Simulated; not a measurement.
**CaMn2P2: which magnetic order is lowest**

A self-consistent run ends on one state, which hangs on the start. Several orders of CaMn2P2 are therefore started and their energies compared.

Main program and level: unnamed code; PBEsol; plane-wave spin-polarised DFT, collinear, PAW, self-consistent single point; PAW set soft_1.

## 1. The starting structure

The structure is trigonal, space group P-3m1 (No. 164). The conventional cell has a = 3.795 Å, b = 3.795 Å, c = 6.782 Å, α = 90.00°, β = 90.00°, γ = 120.00°. Nearest to Ca lie 6 P at 2.91 Å. Nearest to Mn lie 4 P at 2.27 to 2.30 Å. P has 4 Mn at 2.27 to 2.30 Å and 3 Ca at 2.91 Å nearest. Farther neighbours are not listed.

Coordinates:

```cif
data_structure
_symmetry_space_group_name_H-M 'P 1'
_symmetry_Int_Tables_number 1
_cell_length_a 3.7946
_cell_length_b 3.7946
_cell_length_c 6.7817
_cell_angle_alpha 90.000
_cell_angle_beta 90.000
_cell_angle_gamma 120.000
_cell_volume 84.57
loop_
_atom_site_label
_atom_site_type_symbol
_atom_site_fract_x
_atom_site_fract_y
_atom_site_fract_z
_atom_site_occupancy
Ca1 Ca 0.00000 0.00000 0.00000 1
Mn2 Mn 0.33333 0.66667 0.61665 1
Mn3 Mn 0.66667 0.33333 0.38335 1
P4 P 0.66667 0.33333 0.71801 1
P5 P 0.33333 0.66667 0.28199 1
```

## 2. Run 1 (ferro ++)

A self-consistent run from these starting moments shows which magnetic state they lead to.

All moments start parallel, the simplest order.

input.yaml reads:

```yaml
crystal:
  lattice:
    - [3.7945547274, 0.0, 0.0]
    - [-1.8972773637, 3.28618079, 0.0]
    - [0.0, 0.0, 6.781744]
  atoms:
    - { symbol: Ca, position: [0.0, 0.0, 0.0] }
    - { symbol: Mn, position: [0.33333333, 0.66666667, 0.61665], spin: 3.5 }
    - { symbol: Mn, position: [0.66666667, 0.33333333, 0.38335], spin: 3.5 }
    - { symbol: P, position: [0.66666667, 0.33333333, 0.718005] }
    - { symbol: P, position: [0.33333333, 0.66666667, 0.281995] }
magnetization:
  spin_polarized: true
kpoints:
  mp_grid: { grid: [12, 12, 6] }
hamiltonian:
  xc: pbesol
  pseudopotentials: { kind: paw, paw: { folder: soft_1 }, xc_functional: pbe }
scf:
  occupations: { method: fermi_dirac, width: 0.1 }
  lower_state_search: "off"
checkpoint:
  write: ground.run
  compress: false
  write_wavefunctions: false
  write_every: 100000
```

Command:

```sh
> dft run input.yaml --threads 4 --pin off --max-ram 8192MiB --backend cpu --events-out ev --progress --plain --runs-dir out
```

Numbers of over 12 decimals in the logs are rounded to 6 here.

The program printed:

```text
Engine: dft, aarch64-unknown-linux-gnu
Pseudopotentials: kind: paw
Pseudopotential: Ca, paw, valence charge 10, recommended cutoff 420 eV (normal), soft_1/Ca.paw
Pseudopotential: Mn, paw, valence charge 15, recommended cutoff 420 eV (normal), soft_1/Mn.paw
Pseudopotential: P, paw, valence charge 5, recommended cutoff 420 eV (normal), soft_1/P.paw
Functional definition: PBEsol
  exchange = pbesol_x
  correlation = pbesol_c
Crystal: 5 atoms, lattice volume = 84.566 Å³
Basis set: ecut = 420 eV, 1643 PW (Γ)
Bands: 35, of which v1, the nominal top of the filled ones, is band 25 counted from 1 (24 counted from 0)
Symmetry: 12 space group operations
Space group: P-3m1 (ITA 164), of the structure as read, at distance tolerance 4.4e-5 Å
Magnetic group: BNS 164.85 (UNI 1315), of the structure as read, at distance tolerance 4.4e-5 Å
k-points: 100 of 864
Non-local potential: Ca, projectors of the file, l = 0: 3, l = 1: 2, l = 2: 2
Non-local potential: Mn, projectors of the file, l = 0: 3, l = 1: 2, l = 2: 3, l = 3: 1
Non-local potential: P, projectors of the file, l = 0: 2, l = 1: 2, l = 2: 1
PAW form: soft (Blöchl's): semilocal exchange-correlation on the pseudo side does not see the compensation charge
PAW frozen core: Ca, regenerated for the run's functional, and the local potential with it (the file was generated under x = pbe(κ = 0.804, μ = 0.219515), c = pbe(β = 0.066725))
PAW frozen core: Mn, regenerated for the run's functional, and the local potential with it (the file was generated under x = pbe(κ = 0.804, μ = 0.219515), c = pbe(β = 0.066725))
PAW frozen core: P, regenerated for the run's functional, and the local potential with it (the file was generated under x = pbe(κ = 0.804, μ = 0.219515), c = pbe(β = 0.066725))
PAW one-centre angular grid: Ca, 110 points (default); XC on 64 Gauss nodes
PAW one-centre angular grid: Mn, 590 points (default); XC on 64 Gauss nodes
PAW one-centre angular grid: P, 110 points (default); XC on 64 Gauss nodes
Initial density: superposition of atomic densities (chi_scale 0.1, normalization cell, long waves kept (reshape's long-wave potential 0.13 eV rms))
Starting moments: Σ|m| = 7 μB on 2 of 5 sites
Initial wavefunctions: pseudopotential atomic-orbital guess
Functional: x = pbesol(κ = 0.804, μ = 0.123457), c = pbesol(β = 0.046)
SCF iter   1: F=—  HF=-11015.057580 eV  |F-HF|=—  |Δ(HF+E_count)|=         —  Δρ=4.62e-2 (↑4.62e-2 ↓3.94e-2)  dr2=3.01e0  dr2_m=1.12e0  M=5.051 μB ∫|m|=5.693 μB  β_m=0.30  ethr=3.10e-3  ⟨swp⟩=9.3  Hψ=37086  notcnv=0
preconditioner: auto → Kerker (q_TF=auto, 2.500 Å⁻¹)  [metal: Δε(μ)=0.004 eV  Ē_g=6.495 eV  σ=0.100 eV  W_gap=0.01  n_scr=22 (ndim 8)  ℏωp=20.6 eV  f_vac=0.000  D(μ)=4.07/eV (n_scr^D=36)]
spin=Collinear: Kerker preconditioning applied to the charge; magnetization (m = ρ↑ − ρ↓) channel mixes plain (no charge-response kernel on spin).
SCF iter   2: F=—  HF=-11014.773495 eV  |F-HF|=—  |Δ(HF+E_count)|=   2.84e-1  Δρ=4.48e-2 (↑3.48e-2 ↓4.48e-2)  dr2=1.27e0  dr2_m=1.07e0  M=5.018 μB ∫|m|=5.684 μB  β_m=0.30  ethr=3.10e-3  ⟨swp⟩=2.6  Hψ=10360  notcnv=0  defer=151
Mixer restart at iter 2: flushing history
spin-set hold released at iteration 2 (the charge has settled, or the pull on large starting moments outlasts its swing): the magnetisation degrees of freedom join the quasi-Newton model from the next iteration; the mixer history was flushed
SCF iter   3: F=—  HF=-11014.776857 eV  |F-HF|=—  |Δ(HF+E_count)|=   3.36e-3  Δρ=3.66e-2 (↑3.12e-2 ↓3.66e-2)  dr2=7.39e-1  dr2_m=8.00e-1  M=4.813 μB ∫|m|=5.476 μB  β_m=0.46  ethr=2.54e-3  ⟨swp⟩=2.2  Hψ=8506  notcnv=0  defer=151
SCF iter   4: F=—  HF=-11014.896215 eV  |F-HF|=—  |Δ(HF+E_count)|=   1.19e-1  Δρ=1.97e-2 (↑5.05e-3 ↓1.97e-2)  dr2=2.88e-1  dr2_m=1.02e-1  M=4.210 μB ∫|m|=4.832 μB  β_m=0.56  ethr=1.48e-3  ⟨swp⟩=4.1  Hψ=13223  notcnv=0  defer=159
SCF iter   5: F=—  HF=-11014.903777 eV  |F-HF|=—  |Δ(HF+E_count)|=   7.56e-3  Δρ=1.26e-2 (↑1.26e-2 ↓3.83e-3)  dr2=1.73e-1  dr2_m=2.04e-2  M=3.878 μB ∫|m|=4.424 μB  β_m=0.58  ethr=5.75e-4  ⟨swp⟩=2.9  Hψ=12915  notcnv=0  defer=208
SCF iter   6: F=—  HF=-11014.896157 eV  |F-HF|=—  |Δ(HF+E_count)|=   7.62e-3  Δρ=4.97e-3 (↑4.97e-3 ↓1.62e-3)  dr2=2.21e-2  dr2_m=4.49e-3  M=3.820 μB ∫|m|=4.337 μB  β_m=0.79  ethr=3.46e-4  ⟨swp⟩=2.0  Hψ=9086  notcnv=0  defer=222
SCF iter   7: F=—  HF=-11014.897680 eV  |F-HF|=—  |Δ(HF+E_count)|=   1.52e-3  Δρ=8.59e-4 (↑8.59e-4 ↓4.20e-4)  dr2=9.13e-4  dr2_m=1.51e-4  M=3.753 μB ∫|m|=4.239 μB  β_m=0.88  ethr=4.43e-5  ⟨swp⟩=1.5  Hψ=8487  notcnv=0  defer=222
SCF iter   8: F=—  HF=-11014.897813 eV  |F-HF|=—  |Δ(HF+E_count)|=   1.33e-4  Δρ=4.62e-4 (↑3.16e-4 ↓4.62e-4)  dr2=5.12e-4  dr2_m=8.55e-6  M=3.737 μB ∫|m|=4.221 μB  β_m=0.94  ethr=1.83e-6  ⟨swp⟩=2.5  Hψ=11240  notcnv=0  defer=222
SCF iter   9: F=—  HF=-11014.897787 eV  |F-HF|=—  |Δ(HF+E_count)|=   2.60e-5  Δρ=1.08e-4 (↑1.08e-4 ↓8.85e-5)  dr2=2.82e-5  dr2_m=3.26e-7  M=3.732 μB ∫|m|=4.214 μB  β_m=0.81  ethr=1.02e-6  ⟨swp⟩=1.6  Hψ=7332  notcnv=0  defer=222
SCF iter  10: F=—  HF=-11014.897778 eV  |F-HF|=—  |Δ(HF+E_count)|=   9.17e-6  Δρ=4.02e-5 (↑3.82e-5 ↓4.02e-5)  dr2=5.48e-6  dr2_m=2.67e-8  M=3.730 μB ∫|m|=4.212 μB  β_m=0.90  ethr=5.64e-8  ⟨swp⟩=2.3  Hψ=10054  notcnv=0  defer=222
SCF iter  11: F=—  HF=-11014.897777 eV  |F-HF|=—  |Δ(HF+E_count)|=   6.24e-7  Δρ=1.84e-5 (↑1.84e-5 ↓1.59e-5)  dr2=1.07e-6  dr2_m=2.67e-9  M=3.730 μB ∫|m|=4.212 μB  β_m=0.87  ethr=1.10e-8  ⟨swp⟩=2.0  Hψ=8433  notcnv=0  defer=222
SCF iter  12: F=—  HF=-11014.897777 eV  |F-HF|=—  |Δ(HF+E_count)|=   9.86e-8  Δρ=6.38e-6 (↑6.38e-6 ↓5.59e-6)  dr2=1.54e-7  dr2_m=2.93e-10  M=3.730 μB ∫|m|=4.212 μB  β_m=0.87  ethr=2.15e-9  ⟨swp⟩=1.2  Hψ=6882  notcnv=0  defer=222
SCF iter  13: F=-11014.897777 eV  HF=-11014.897777 eV  |F-HF|=1.05e-8  |Δ(HF+E_count)|=   1.94e-8  Δρ=1.86e-6 (↑1.69e-6 ↓1.86e-6)  dr2=1.42e-8  dr2_m=3.78e-11  M=3.730 μB ∫|m|=4.212 μB  ethr=2.00e-10  ⟨swp⟩=2.9  Hψ=13868  notcnv=0
SCF 1 converged in 13 iterations: F = -11014.897777 eV  dr2 = 1.42e-8
  greatest PAW one-centre occupation: 1.000 electrons in one spin orbital (limit 2), on the Mn atom at site 2 (counted from 0), in its partial waves of l = 1
SCF converged after 13 iterations
Magnetization: 3.7302 μB (26.8651 up, 23.1349 down)
Absolute magnetization: 4.2145 μB (∫|ρ↑−ρ↓|, with the PAW one-centre terms)
Spin contamination: 0.1235 ħ² per cell (⟨S²⟩ above its minimum at these occupations)
Per-site moments (μB) at R_I (Å): [(-0.00392893, 1.199580), (1.791472, 0.936187122057), (1.791472, 0.936187), (-0.072767, 0.936187), (-0.072767, 0.936187122057)]
Free energy (F): -11014.897777 eV
Harris-Foulkes:  -11014.897777 eV  (|F-HF|=1.05e-8)
Internal energy: -11014.784778 eV  (E = F + TS)
E sigma→0 (E₀):  -11014.841278 eV
Entropy (-TS):   -0.112999 eV (-22.600 meV/atom)
Fermi energy:    10.890072 eV
--- Per-component energies (eV) ---
  E_band       = -650.558573
  E_kinetic    = 1036.161833
  E_local      = -6638.830611  (includes V_loc(G=0)·N_el)
  E_nonlocal   = 1074.401059
  E_hartree    = 2613.567667
  E_xc         = -491.032216
  E_vxc        = -562.902508  (∫ρ·V_xc dr)
  E_paw        = -4525.567007  (= ΣΔE_a)
  E_vpaw       = -786.516073  (= ΣTr[D̂ρ^β])
  E_aug_tail   = 0.000185  (compensation charges beyond the density's cutoff)
  E_ewald      = -4084.035975
  E_core_change = 0.550288  (= ΣΔE_core)
  E_smearing   = -0.112999  (= −TS)
  E_closure    = 0.000000  (closes the sum)
  Σ components = -11014.897777   (vs F -11014.897777, Δ=0.00e0)
```

Wall time 9.5 s (4 threads of Arm Neoverse V2, shared host); peak memory 0.64 GiB.

In the SCF lines HF is the Harris–Foulkes energy and dr2 the Hartree energy of the density residual, in eV; the loop may stop once dr2 is under the threshold and the program's other checks hold. Hψ counts applications of the Hamiltonian.

Site moment by atom:

```
atom  site moment (μB)
 Ca1              0.00
 Mn2              1.79
 Mn3              1.79
  P4             -0.07
  P5             -0.07
```

The run ends ferromagnetic, with moments up to 1.79 μB.

## 3. Start 2: antiferro +−

Opposed moments come next; the k mesh has the same density, so that energies compare.

Changes to input.yaml since step 2:

```diff
@@ -8,3 +8,3 @@
     - { symbol: Mn, position: [0.33333333, 0.66666667, 0.61665], spin: 3.5 }
-    - { symbol: Mn, position: [0.66666667, 0.33333333, 0.38335], spin: 3.5 }
+    - { symbol: Mn, position: [0.66666667, 0.33333333, 0.38335], spin: -3.5 }
     - { symbol: P, position: [0.66666667, 0.33333333, 0.718005] }
```

The program printed:

```text
[...]
Crystal: 5 atoms, lattice volume = 84.566 Å³
Basis set: ecut = 420 eV, 1643 PW (Γ)
Bands: 35, of which v1, the nominal top of the filled ones, is band 25 counted from 1 (24 counted from 0)
Symmetry: 6 space group operations
[...]
k-points: 100 of 864 (time reversal used)
[...]
Starting moments: Σ|m| = 7 μB on 2 of 5 sites
Starting magnetic order: antiferromagnet; an inversion exchanges its spin sublattices: spin-degenerate at every k-point
[...]
SCF iter   1: F=—  HF=-11015.386919 eV  |F-HF|=—  |Δ(HF+E_count)|=         —  Δρ=2.92e-2 (↑2.92e-2 ↓2.92e-2)  dr2=3.00e0  dr2_m=3.53e-1  M=-0.000 μB ∫|m|=6.293 μB  β_m=0.30  ethr=3.10e-3  ⟨swp⟩=9.2  Hψ=38608  notcnv=0  defer=7
[...]
SCF iter  17: F=-11014.892273 eV  HF=-11014.892273 eV  |F-HF|=6.68e-8  |Δ(HF+E_count)|=   1.73e-6  Δρ=3.69e-6 (↑2.71e-6 ↓3.69e-6)  dr2=7.02e-8  dr2_m=2.69e-10  M=-0.000 μB ∫|m|=5.269 μB  ethr=1.22e-10  ⟨swp⟩=1.1  Hψ=20868  notcnv=0
SCF 1 converged in 17 iterations: F = -11014.892273 eV  dr2 = 7.02e-8
[...]
SCF converged after 17 iterations
an eigenvalue changed by more than its tolerance at an iteration that met the thresholds in force, so the SCF went on 2 times, its first undamped step at iteration 15: the last check found none over its tolerance
Magnetization: -0.0000 μB (25.0000 up, 25.0000 down)
Absolute magnetization: 5.2706 μB (∫|ρ↑−ρ↓|, with the PAW one-centre terms)
[...]
Per-site moments (μB) at R_I (Å): [(2.8830704936941395e-7, 1.199580), (2.228099, 0.936187122057), (-2.228102, 0.936187), (-0.022451, 0.936187), (0.022450, 0.936187122057)]
Free energy (F): -11014.892273 eV
[...]
Internal energy: -11014.761075 eV  (E = F + TS)
E sigma→0 (E₀):  -11014.826674 eV
Entropy (-TS):   -0.131198 eV (-26.240 meV/atom)
Fermi energy:    10.936592 eV
[...]
```

Wall time 23 s (4 threads); peak memory 0.65 GiB; 90 s of CPU time.

Site moment by atom:

```
atom  site moment (μB)
 Ca1              0.00
 Mn2              2.23
 Mn3             -2.23
  P4             -0.02
  P5              0.02
```

The run ends antiferromagnetic, with moments up to 2.23 μB, 1.10 meV an atom above the first run in free energy.

## 4. Run 3 (antiferro q=(0,1/2,0) +−−+)

Wavevectors q are in fractions of the reciprocal vectors of the first cell as typed.

This order needs a doubled cell of 10 atoms.

input.yaml, the sections that differ from step 3:

```yaml
crystal:
  lattice:
    - [3.7945547274, 0.0, 0.0]
    - [-3.7945547274, 6.57236158, 0.0]
    - [0.0, 0.0, 6.781744]
  atoms:
    - { symbol: Ca, position: [0.0, 0.0, 0.0] }
    - { symbol: Ca, position: [0.0, 0.5, 0.0] }
    - { symbol: Mn, position: [0.33333333, 0.333333335, 0.61665], spin: 3.5 }
    - { symbol: Mn, position: [0.33333333, 0.833333335, 0.61665], spin: -3.5 }
    - { symbol: Mn, position: [0.66666667, 0.166666665, 0.38335], spin: -3.5 }
    - { symbol: Mn, position: [0.66666667, 0.666666665, 0.38335], spin: 3.5 }
    - { symbol: P, position: [0.66666667, 0.166666665, 0.718005] }
    - { symbol: P, position: [0.66666667, 0.666666665, 0.718005] }
    - { symbol: P, position: [0.33333333, 0.333333335, 0.281995] }
    - { symbol: P, position: [0.33333333, 0.833333335, 0.281995] }
kpoints:
  mp_grid: { grid: [12, 6, 6] }
# magnetization, hamiltonian, scf, checkpoint: as in step 3
```

The program printed:

```text
[...]
Crystal: 10 atoms, lattice volume = 169.131 Å³
Basis set: ecut = 420 eV, 3291 PW (Γ)
Bands: 69, of which v1, the nominal top of the filled ones, is band 50 counted from 1 (49 counted from 0)
Symmetry: 4 space group operations
[...]
k-points: 134 of 432
[...]
Starting moments: Σ|m| = 14 μB on 4 of 10 sites
[...]
Free energy (F): -22029.650097 eV
[...]
Internal energy: -22029.336247 eV  (E = F + TS)
E sigma→0 (E₀):  -22029.493172 eV
Entropy (-TS):   -0.313850 eV (-31.385 meV/atom)
Fermi energy:    10.919458 eV
[...]
[key lines of the parts left out:]
SCF converged after 14 iterations
Magnetization: 0.0000 μB (50.0000 up, 50.0000 down)
```

The job ended after 36 s (4 threads; peak memory 1.8 GiB).

Site moment by atom:

```
atom  site moment (μB)
 Ca1              0.01
 Ca2             -0.01
 Mn3              1.93
 Mn4             -1.93
 Mn5             -1.93
 Mn6              1.93
  P7              0.01
  P8             -0.01
  P9             -0.01
 P10              0.01
```

The run ends antiferromagnetic, with moments up to 1.93 μB, 14.5 meV an atom above the first run in free energy.

(Part 1 of 2 ends here.)

[Logs and program files are shortened in this print: banners, set-up blocks, solver, clock and traceback lines can be left out without a mark of their own.]

[Logs are printed without paths, hosts, clocks, repeated set-up lines and the standing remarks that a program may print on its own settings, such as how far it seeks lower states.]

[Hosts, paths, dates, database ids (printed as entryN), source tags and the programs' standing remarks are cut or masked in the printed files.]

[Where a cell is said to come from a database of computed structures, the database is the Materials Project.]
